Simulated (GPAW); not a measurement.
# Magnetic state of CrCuO2 from several starts

Does CrCuO2 prefer parallel or opposed moments, or none?

Method: LDA; plane waves with GPAW's PAW setups, scalar-relativistic, in GPAW 26.7.0.

## (1) The starting structure

The structure is trigonal, space group R-3m (No. 166). The conventional cell has a = 2.973 Å, b = 2.973 Å, c = 17.100 Å, α = 90.00°, β = 90.00°, γ = 120.00°. Cr has 6 O at 1.99 Å nearest. Nearest to Cu lie 2 O at 1.85 Å. Nearest to O lie 1 Cu at 1.85 Å and 3 Cr at 1.99 Å. Farther neighbours and most contacts between anions are not listed.

## (2) Order 1, typed as ferro ++

Parallel moments need no larger cell; this start tests for a ferromagnetic state only.

Input file order1.py:

```python
import json
import numpy as np
from ase import Atoms
from ase.parallel import paropen, parprint
from gpaw import GPAW

atoms = Atoms(['Cr', 'Cu', 'O', 'O'],
    cell=[[1.4867, 0.85834665, 5.7],
         [-1.4867, 0.85834665, 5.7],
         [0.0, -1.71669329, 5.7]],
    scaled_positions=[[0.5, 0.5, 0.5],
         [0.0, 0.0, 0.0],
         [0.10792, 0.10792, 0.10792],
         [0.89208, 0.89208, 0.89208]],
    pbc=True,
    magmoms=[3.0, 1.0, 0.0, 0.0])
atoms.calc = GPAW(mode={'name': 'pw', 'ecut': 700},
    xc='LDA',
    kpts={'size': (8, 8, 8), 'gamma': True},
    occupations={'name': 'fermi-dirac', 'width': 0.05},
    convergence={'density': 1e-05, 'energy': 1e-05},
    maxiter=200,
    symmetry={'tolerance': 1e-4},
    txt='order1.txt')
e = atoms.get_potential_energy(force_consistent=True)
res = {'free_energy': e, 'energy_sigma0': atoms.get_potential_energy(), 'fermi_energy': atoms.calc.get_fermi_level()}
res['moments'] = atoms.get_magnetic_moments().tolist()
res['total'] = atoms.get_magnetic_moment()
parprint('site moments (muB):', np.round(res['moments'], 3))
parprint(f"total moment: {res['total']:.3f} muB")
parprint(f'free energy: {e:.6f} eV')
atoms.calc.write('order1.gpw')
with paropen('results.json', 'w') as f:
    json.dump(res, f)
```

The run is started by

```sh
OMP_NUM_THREADS=1 mpirun -n 8 gpaw python order1.py > order1.log
```

The log of the run:

```text
UserWarning: The angles between your unit-cell vectors are 28.9, 28.9 and 28.9 degrees.  Results may be wrong!  Please Niggli-reduce your unit-cell so that the angles are closer to 90 degrees:

  from ase.build import niggli_reduce
  niggli_reduce(atoms)

UserWarning: The angles between your unit-cell vectors are 28.9, 28.9 and 28.9 degrees.  Results may be wrong!  Please Niggli-reduce your unit-cell so that the angles are closer to 90 degrees:

  from ase.build import niggli_reduce
  niggli_reduce(atoms)

UserWarning: The angles between your unit-cell vectors are 28.9, 28.9 and 28.9 degrees.  Results may be wrong!  Please Niggli-reduce your unit-cell so that the angles are closer to 90 degrees:

  from ase.build import niggli_reduce
  niggli_reduce(atoms)

UserWarning: The angles between your unit-cell vectors are 28.9, 28.9 and 28.9 degrees.  Results may be wrong!  Please Niggli-reduce your unit-cell so that the angles are closer to 90 degrees:

  from ase.build import niggli_reduce
  niggli_reduce(atoms)

UserWarning: The angles between your unit-cell vectors are 28.9, 28.9 and 28.9 degrees.  Results may be wrong!  Please Niggli-reduce your unit-cell so that the angles are closer to 90 degrees:

  from ase.build import niggli_reduce
  niggli_reduce(atoms)

UserWarning: The angles between your unit-cell vectors are 28.9, 28.9 and 28.9 degrees.  Results may be wrong!  Please Niggli-reduce your unit-cell so that the angles are closer to 90 degrees:

  from ase.build import niggli_reduce
  niggli_reduce(atoms)

UserWarning: The angles between your unit-cell vectors are 28.9, 28.9 and 28.9 degrees.  Results may be wrong!  Please Niggli-reduce your unit-cell so that the angles are closer to 90 degrees:

  from ase.build import niggli_reduce
  niggli_reduce(atoms)

UserWarning: The angles between your unit-cell vectors are 28.9, 28.9 and 28.9 degrees.  Results may be wrong!  Please Niggli-reduce your unit-cell so that the angles are closer to 90 degrees:

  from ase.build import niggli_reduce
  niggli_reduce(atoms)

site moments (muB): [ 2.708e+00  3.100e-02 -1.000e-03 -1.000e-03]
total moment: 3.000 muB
free energy: -32.519089 eV

--- order1.txt ---
Input parameters:
  mode=PW(ecut=700),
  convergence={'density': 1e-05, 'energy': 1e-05},
  kpts=MonkhorstPack(size=(8, 8, 8), gamma=True),
  maxiter=200,
  occupations=Occupations(name='fermi-dirac', width=0.05),
  symmetry=Symmetry(tolerance=0.0001),
  xc=XC(name='LDA')

Diagonalizing LCAO Hamiltonian
Converting LCAO to pw mode

       O

       Cr

       O

       Cu

Atoms  # Å, Bohr magnetons
|   | symbol |         x |        y |         z |    initial magnetic moments |
|---|--------|-----------|----------|-----------|-----------------------------|
| 0 |     Cr |  0.000000 | 0.000000 |  8.550000 | ( 0.0000,  0.0000,  3.0000) |
| 1 |     Cu |  0.000000 | 0.000000 |  0.000000 | ( 0.0000,  0.0000,  1.0000) |
| 2 |      O | -0.000000 | 0.000000 |  1.845432 | ( 0.0000,  0.0000,  0.0000) |
| 3 |      O |  0.000000 | 0.000000 | 15.254568 | ( 0.0000,  0.0000,  0.0000) |

Unit cell  # Å
| periodic |         x |         y |        z |  lengths |    angles |
|----------|-----------|-----------|----------|----------|-----------|
|      yes |  1.486700 |  0.858347 | 5.700000 | 5.952901 | 28.924700 |
|      yes | -1.486700 |  0.858347 | 5.700000 | 5.952901 | 28.924700 |
|      yes |  0.000000 | -1.716693 | 5.700000 | 5.952901 | 28.924700 |

Number of symmetries: 12

BZ-sampling:
  Number of BZ points: 512
  Number of IBZ points: 65

  Monkhorst-Pack size: [8, 8, 8]
  Monkhorst-Pack shift: [0.0625, 0.0625, 0.0625]

K-points  # in reciprocal-cell coordinates
|     |                                coordinates |     weight |
|-----|--------------------------------------------|------------|
|   0 | (  0.00000000,   0.00000000,   0.00000000) | 0.00195312 |
|   1 | (  0.12500000,   0.00000000,  -0.12500000) | 0.01171875 |
|   2 | (  0.12500000,   0.00000000,   0.00000000) | 0.01171875 |
|   3 | (  0.12500000,   0.12500000,  -0.12500000) | 0.01171875 |
|   4 | (  0.12500000,   0.12500000,   0.00000000) | 0.01171875 |
|   5 | (  0.12500000,   0.12500000,   0.12500000) | 0.00390625 |
|   6 | (  0.25000000,  -0.12500000,  -0.12500000) | 0.01171875 |
|   7 | (  0.25000000,   0.00000000,  -0.25000000) | 0.01171875 |
|   8 | (  0.25000000,   0.00000000,  -0.12500000) | 0.02343750 |
|   9 | (  0.25000000,   0.00000000,   0.00000000) | 0.01171875 |
| ... |                                            |            |
|  64 | (  0.50000000,   0.50000000,   0.50000000) | 0.00195312 |

Plane wave coefficients: 1861
Cutoff: 700.0 eV

Spin-components: 2 (collinear spins)
Bands:           24
Projectors:      22
Spin-degeneracy: 1
Datatype:        complex128

Parallelization:
  kpt:    8
  domain: 1
  band:   1

Density:
  Valence electrons: 29.0
  Components: 2
  Grid points: [40 40 40]
  Charge: 0.0  # |e|

Potential:
  Grid points: [40 40 40]

species:
  Cr:
    name:    Chromium
    Z:       24.0
    valence: 6
    core:    18
    charge:  0.0  # [|e|]
    compensation charges:
      type: gauss
      rc: 0.35  # [Å]
      lmax: 2
    cutoffs:
      filter: 2.14  # [Å]
      core: 3.04  # [Å]
    projectors
    | kind |    occ | energy [eV] | rcut [Å] |
    |------|--------|-------------|----------|
    |   4s |  1.000 |      -4.191 |    1.164 |
    |   4p |  0.000 |      -1.079 |    1.217 |
    |   3d |  5.000 |      -3.128 |    1.111 |
    |    s |        |      23.021 |    1.164 |
    |    p |        |      26.132 |    1.217 |
    |    d |        |      24.083 |    1.111 |

    Using partial waves for Cr as LCAO basis

  Cu:
    name:    Copper
    Z:       29.0
    valence: 11
    core:    18
    charge:  0.0  # [|e|]
    compensation charges:
      type: gauss
      rc: 0.33  # [Å]
      lmax: 2
    cutoffs:
      filter: 2.06  # [Å]
      core: 2.43  # [Å]
    projectors
    | kind |    occ | energy [eV] | rcut [Å] |
    |------|--------|-------------|----------|
    |   4s |  1.000 |      -4.857 |    1.164 |
    |   4p |  0.000 |      -0.783 |    1.164 |
    |   3d | 10.000 |      -5.324 |    1.058 |
    |    s |        |      22.354 |    1.164 |
    |    p |        |      26.429 |    1.164 |
    |    d |        |      21.887 |    1.058 |

    Using partial waves for Cu as LCAO basis

  O:
    name:    Oxygen
    Z:       8.0
    valence: 6
    core:    2
    charge:  0.0  # [|e|]
    compensation charges:
      type: gauss
      rc: 0.21  # [Å]
      lmax: 2
    cutoffs:
      filter: 1.17  # [Å]
      core: 0.83  # [Å]
    projectors
    | kind |    occ | energy [eV] | rcut [Å] |
    |------|--------|-------------|----------|
    |   2s |  2.000 |     -23.752 |    0.688 |
    |   2p |  4.000 |      -9.195 |    0.598 |
    |    s |        |       3.459 |    0.688 |
    |    p |        |      18.016 |    0.598 |
    |    d |        |       0.000 |    0.619 |

    Using partial waves for O as LCAO basis

Reference energy: -77533.596546  # eV

eigensolver:
  PPCG
  Converge bands: occupied
  niter=2

density mixing:
  MSR1-Mixer
  Pratt-step length: 0.05
  Maximum mixing coefficient: 0.75
  Old densities: 10
  SVD Regularization: 0.005
  Good broyden scale: 1.0
  Trust region scale: 1.0
  Backstep threshold: 4.0
  History deletion threshold: 6.0
  Fourier metric: weight=20.0, sigma=0.015

occupation numbers:
  Fermi-Dirac:
    width: 0.0500  # eV

poisson solver:
  ecut: 5600.0  # eV

xc functional:
  name: None

convergence criteria:
- Maximum integral of absolute [dens]ity change: 1e-05 electrons / valence electron
- Maximum [total energy] change in last 3 cyles: 1e-05 eV / valence electron
- Maximum integral of absolute [eigenst]ate change: 4e-08 eV^2 / valence electron
maximum number of iterations: 200

SCF iterations
|iter     |      energy | eigst |  dens |  magmom |
|---------|-------------|-------|-------|---------|
|iter:   1|       0s |  -43.134569 | +0.53 |       |  +3.9760|
|iter:   2|       3s |  -37.060251 | -0.17 | -0.32 |  +3.8761|
|iter:   3|       7s |  -33.866899 | -1.46 | -0.58 |  +3.8045|
|iter:   4|      10s |  -32.609946 | -1.34 | -0.79 |  +3.7321|
|iter:   5|      13s |  -32.515886 | -1.17 | -0.89 |  +3.6003|
|iter:   6|      17s |  -32.474944 | -2.47 | -1.01 |  +3.4985|
|iter:   7|      20s |  -32.439529 | -1.99 | -1.07 |  +3.2793|
|iter:   8|      23s |  -32.546650 | -2.22 | -1.29 |  +3.0264|
|iter:   9|      27s |  -32.564335 | -3.38 | -1.53 |  +2.9132|
|iter:  10|      30s |  -32.543042 | -2.93 | -1.73 |  +2.9014|
|iter:  11|      34s |  -32.531896 | -3.54 | -1.98 |  +2.9445|
|iter:  12|      37s |  -32.519806 | -2.73 | -2.11 |  +2.9856|
|iter:  13|      40s |  -32.519299 | -3.97 | -2.48 |  +2.9996|
|iter:  14|      44s |  -32.519110 | -4.23 | -2.88 |  +2.9946|
|iter:  15|      47s |  -32.519082c| -5.45 | -3.17 |  +2.9995|
|iter:  16|      50s |  -32.519081c| -6.05 | -3.70 |  +3.0002|
|iter:  17|      54s |  -32.519081c| -7.12 | -4.12 |  +3.0002|
|iter:  18|      57s |  -32.519081c| -7.74c| -4.45 |  +3.0000|
|iter:  19|      59s |  -32.519081c| -8.54c| -5.16c|  +3.0000|

Converged in 19 steps
Energy contributions relative to reference atoms: (reference = -77533.596546)

Energy contributions:
  Kinetic:          -1.206582
  Coulomb:          -7.904597
  Zero:              0.632563
  External:          0.000000
  Xc:              -24.040458
  Entropy:          -0.000015
  Spinorbit:         0.000000
  ----------------------------
  Free energy:     -32.519089
  Extrapolated:    -32.519081

dipole moment: (0.000000, -0.000000, -37.185689)  # |e|*Ang

Total magnetic moment: (0.000000, 0.000000, 2.999959)

Local magnetic moments
|        x |        y |         z |
|----------|----------|-----------|
| 0.000000 | 0.000000 |  2.708035 |  # Cr   0
| 0.000000 | 0.000000 |  0.030764 |  # Cu   1
| 0.000000 | 0.000000 | -0.001204 |  # O    2
| 0.000000 | 0.000000 | -0.001204 |  # O    3

Fermi level: 6.877
Eigenvalues  # (at kpt = [0.000, 0.000, 0.000])
| band index |      eig [eV] | occ [0-1] |      eig [eV] | occ [0-1] |
|------------|---------------|-----------|---------------|-----------|
|          0 |       -13.683 |     1.000 |       -13.559 |     1.000 |
|        ... |               |           |               |           |
|          7 |         3.537 |     1.000 |         3.592 |     1.000 |
|          8 |         3.537 |     1.000 |         3.592 |     1.000 |
|          9 |         4.126 |     1.000 |         4.151 |     1.000 |
|         10 |         4.126 |     1.000 |         4.152 |     1.000 |
|         11 |         4.391 |     1.000 |         4.541 |     1.000 |
|         12 |         4.391 |     1.000 |         4.541 |     1.000 |
|         13 |         5.300 |     1.000 |         7.564 |     0.000 |
|         14 |         5.308 |     1.000 |         7.914 |     0.000 |
|         15 |         5.677 |     1.000 |         7.915 |     0.000 |
|         16 |         8.488 |     0.000 |         9.310 |     0.000 |
|         17 |         9.113 |     0.000 |        10.563 |     0.000 |
|         18 |         9.113 |     0.000 |        10.563 |     0.000 |
|         19 |        12.120 |     0.000 |        12.989 |     0.000 |
|         20 |        12.787 |     0.000 |        13.184 |     0.000 |
|         21 |        14.544 |     0.000 |        15.362 |     0.000 |
|        ... |               |           |               |           |
|         23 |        14.864 |     0.000 |        16.815 |     0.000 |

Gap: 0.750 eV
Transition (v -> c):
  (s=0, k=22, n=15, [0.38, 0.00, -0.38]) -> (s=1, k=44, n=13, [0.50, 0.00, 0.00])
Direct/indirect transitions are different
Direct gap: 1.036 eV
Transition at: (s=0->1, k=44, n=15, [0.50, 0.00, 0.00])
```

Wall time 72 s (8 MPI ranks of Arm Neoverse V2, shared host); peak memory 2.8 GiB; 9.5 min of CPU time.

The program warns that the cell vectors are strongly skewed. A reduced cell would be the safer input.

Spin moment in the augmentation sphere by atom:

| atom | spin moment in the augmentation sphere (μB) |
| --- | --- |
| Cr1 | 2.71 |
| Cu2 | 0.03 |
| O3 | 0.00 |
| O4 | 0.00 |

This step gave:

* magnetization: 3.000 μB
* final state: ferromagnetic

The moments seeded on 1 Cu atom fell under 0.15 μB.

After 19 cycles the largest moment stands at 2.71 μB.

## (3) Run 2 (antiferro q=(0,1/2,1/2) +-+-)

Another pattern of signs weighs the neighbour shells otherwise.

This order needs a doubled cell of 8 atoms. Its mesh is chosen so that both cells sample the same points.

Input file order2.py:

```python
import json
import numpy as np
from ase import Atoms
from ase.parallel import paropen, parprint
from gpaw import GPAW

atoms = Atoms(['Cr', 'Cr', 'Cu', 'Cu', 'O', 'O', 'O', 'O'],
    cell=[[1.4867, 0.85834665, 5.7],
         [-2.9734, 1.71669329, 11.4],
         [-1.4867, -0.85834665, 11.4]],
    scaled_positions=[[0.5, 0.0, 0.5],
         [0.5, 0.5, 0.5],
         [0.0, 0.0, 0.0],
         [0.0, 0.5, 0.0],
         [0.10792, 0.0, 0.10792],
         [0.10792, 0.5, 0.10792],
         [0.89208, 0.0, 0.89208],
         [0.89208, 0.5, 0.89208]],
    pbc=True,
    magmoms=[3.0, -3.0, 1.0, -1.0, 0.0, 0.0, 0.0, 0.0])
atoms.calc = GPAW(mode={'name': 'pw', 'ecut': 700},
    xc='LDA',
    kpts={'size': (8, 4, 8), 'gamma': True},
    occupations={'name': 'fermi-dirac', 'width': 0.05},
    convergence={'density': 1e-05, 'energy': 1e-05},
    maxiter=200,
    symmetry={'tolerance': 1e-4},
    txt='order2.txt')
e = atoms.get_potential_energy(force_consistent=True)
res = {'free_energy': e, 'energy_sigma0': atoms.get_potential_energy(), 'fermi_energy': atoms.calc.get_fermi_level()}
res['moments'] = atoms.get_magnetic_moments().tolist()
res['total'] = atoms.get_magnetic_moment()
parprint('site moments (muB):', np.round(res['moments'], 3))
parprint(f"total moment: {res['total']:.3f} muB")
parprint(f'free energy: {e:.6f} eV')
atoms.calc.write('order2.gpw')
with paropen('results.json', 'w') as f:
    json.dump(res, f)
```

The run is started by

```sh
OMP_NUM_THREADS=1 mpirun -n 8 gpaw python order2.py > order2.log
```

The log of the run:

```text
UserWarning: The angles between your unit-cell vectors are 14.5, 25.3 and 28.9 degrees.  Results may be wrong!  Please Niggli-reduce your unit-cell so that the angles are closer to 90 degrees:

  from ase.build import niggli_reduce
  niggli_reduce(atoms)

UserWarning: The angles between your unit-cell vectors are 14.5, 25.3 and 28.9 degrees.  Results may be wrong!  Please Niggli-reduce your unit-cell so that the angles are closer to 90 degrees:

  from ase.build import niggli_reduce
  niggli_reduce(atoms)

UserWarning: The angles between your unit-cell vectors are 14.5, 25.3 and 28.9 degrees.  Results may be wrong!  Please Niggli-reduce your unit-cell so that the angles are closer to 90 degrees:

  from ase.build import niggli_reduce
  niggli_reduce(atoms)

UserWarning: The angles between your unit-cell vectors are 14.5, 25.3 and 28.9 degrees.  Results may be wrong!  Please Niggli-reduce your unit-cell so that the angles are closer to 90 degrees:

  from ase.build import niggli_reduce
  niggli_reduce(atoms)

UserWarning: The angles between your unit-cell vectors are 14.5, 25.3 and 28.9 degrees.  Results may be wrong!  Please Niggli-reduce your unit-cell so that the angles are closer to 90 degrees:

  from ase.build import niggli_reduce
  niggli_reduce(atoms)

UserWarning: The angles between your unit-cell vectors are 14.5, 25.3 and 28.9 degrees.  Results may be wrong!  Please Niggli-reduce your unit-cell so that the angles are closer to 90 degrees:

  from ase.build import niggli_reduce
  niggli_reduce(atoms)

UserWarning: The angles between your unit-cell vectors are 14.5, 25.3 and 28.9 degrees.  Results may be wrong!  Please Niggli-reduce your unit-cell so that the angles are closer to 90 degrees:

  from ase.build import niggli_reduce
  niggli_reduce(atoms)

UserWarning: The angles between your unit-cell vectors are 14.5, 25.3 and 28.9 degrees.  Results may be wrong!  Please Niggli-reduce your unit-cell so that the angles are closer to 90 degrees:

  from ase.build import niggli_reduce
  niggli_reduce(atoms)

--- order2.txt ---
Input parameters:
  mode=PW(ecut=700),
  convergence={'density': 1e-05, 'energy': 1e-05},
  kpts=MonkhorstPack(size=(8, 4, 8), gamma=True),
  maxiter=200,
  occupations=Occupations(name='fermi-dirac', width=0.05),
  symmetry=Symmetry(tolerance=0.0001),
  xc=XC(name='LDA')

Diagonalizing LCAO Hamiltonian
Converting LCAO to pw mode

        O

          O
        Cr

        O Cr

        Cu

          O

          Cu

Atoms  # Å, Bohr magnetons
|   | symbol |         x |        y |         z |    initial magnetic moments |
|---|--------|-----------|----------|-----------|-----------------------------|
| 0 |     Cr |  0.000000 | 0.000000 |  8.550000 | ( 0.0000,  0.0000,  3.0000) |
| 1 |     Cr | -1.486700 | 0.858347 | 14.250000 | ( 0.0000,  0.0000, -3.0000) |
| 2 |     Cu |  0.000000 | 0.000000 |  0.000000 | ( 0.0000,  0.0000,  1.0000) |
| 3 |     Cu | -1.486700 | 0.858347 |  5.700000 | ( 0.0000,  0.0000, -1.0000) |
| 4 |      O | -0.000000 | 0.000000 |  1.845432 | ( 0.0000,  0.0000,  0.0000) |
| 5 |      O | -1.486700 | 0.858347 |  7.545432 | ( 0.0000,  0.0000,  0.0000) |
| 6 |      O |  0.000000 | 0.000000 | 15.254568 | ( 0.0000,  0.0000,  0.0000) |
| 7 |      O | -1.486700 | 0.858347 | 20.954568 | ( 0.0000,  0.0000,  0.0000) |

Number of symmetries: 2

BZ-sampling:
  Number of BZ points: 256
  Number of IBZ points: 132

  Monkhorst-Pack size: [8, 4, 8]
  Monkhorst-Pack shift: [0.0625, 0.125, 0.0625]

Plane wave coefficients: 3722
Cutoff: 700.0 eV

Spin-components: 2 (collinear spins)
Bands:           39
Projectors:      44
Spin-degeneracy: 1
Datatype:        complex128

Parallelization:
  kpt:    8
  domain: 1
  band:   1

Density:
  Valence electrons: 58.0
  Components: 2
  Grid points: [40 75 72]
  Charge: 0.0  # |e|

Potential:
  Grid points: [40 75 72]

[... setups left out ...]
Reference energy: -155067.193092  # eV

convergence criteria:
- Maximum integral of absolute [dens]ity change: 1e-05 electrons / valence electron
- Maximum [total energy] change in last 3 cyles: 1e-05 eV / valence electron
- Maximum integral of absolute [eigenst]ate change: 4e-08 eV^2 / valence electron
maximum number of iterations: 200

SCF iterations
|iter     |      energy | eigst |  dens |  magmom |
|---------|-------------|-------|-------|---------|
|iter:   1|       0s |  -86.779576 | +0.61 |       |  -0.0000|
|iter:   2|      37s |  -73.827791 | +0.31 | -0.34 |  -0.0000|
|iter:   3|      75s |  -68.151825 | -1.00 | -0.63 |  -0.0000|
|iter:   4|     111s |  -65.619462 | -0.98 | -0.84 |  -0.0000|
|iter:   5|     148s |  -65.202540 | -0.80 | -0.96 |  -0.0000|
|iter:   6|     185s |  -65.111522 | -2.18 | -1.08 |  +0.0000|
[...]
|iter:  12|     407s |  -65.102865 | -2.48 | -2.12 |  -0.0000|
|iter:  13|     444s |  -65.102773 | -3.60 | -2.47 |  -0.0000|
|iter:  14|     481s |  -65.102159 | -3.92 | -2.85 |  -0.0000|
|iter:  15|     518s |  -65.102117 | -4.47 | -3.07 |  -0.0000|
|iter:  16|     555s |  -65.102078c| -5.00 | -3.23 |  -0.0000|
|iter:  17|     591s |  -65.102083c| -5.46 | -3.69 |  +0.0000|
|iter:  18|     628s |  -65.102086c| -5.92 | -4.03 |  +0.0000|
|iter:  19|     665s |  -65.102087c| -6.24 | -4.18 |  +0.0000|
|iter:  20|     702s |  -65.102088c| -6.65 | -4.50 |  +0.0000|
|iter:  21|     739s |  -65.102088c| -6.89 | -5.06c|  -0.0000|
|iter:  22|     776s |  -65.102088c| -7.03 | -5.25c|  -0.0000|
```

Elapsed: 15 min, on 8 MPI ranks; peak memory 7.5 GiB.

The run was cut off at its time limit.

The skewed cell forces a large grid; a reduced cell would run far faster.

[end of part 1 of 2]

[Logs and program files are shortened in this print: banners, set-up blocks, solver, clock and traceback lines can be left out without a mark of their own.]

[Logs are printed without paths, hosts, clocks, repeated set-up lines and the standing remarks that a program may print on its own settings, such as how far it seeks lower states.]

[Hosts, paths, dates, database ids (printed as entryN), source tags and the programs' standing remarks are cut or masked in the printed files.]

[Where a cell is said to come from a database of computed structures, the database is the Materials Project.]
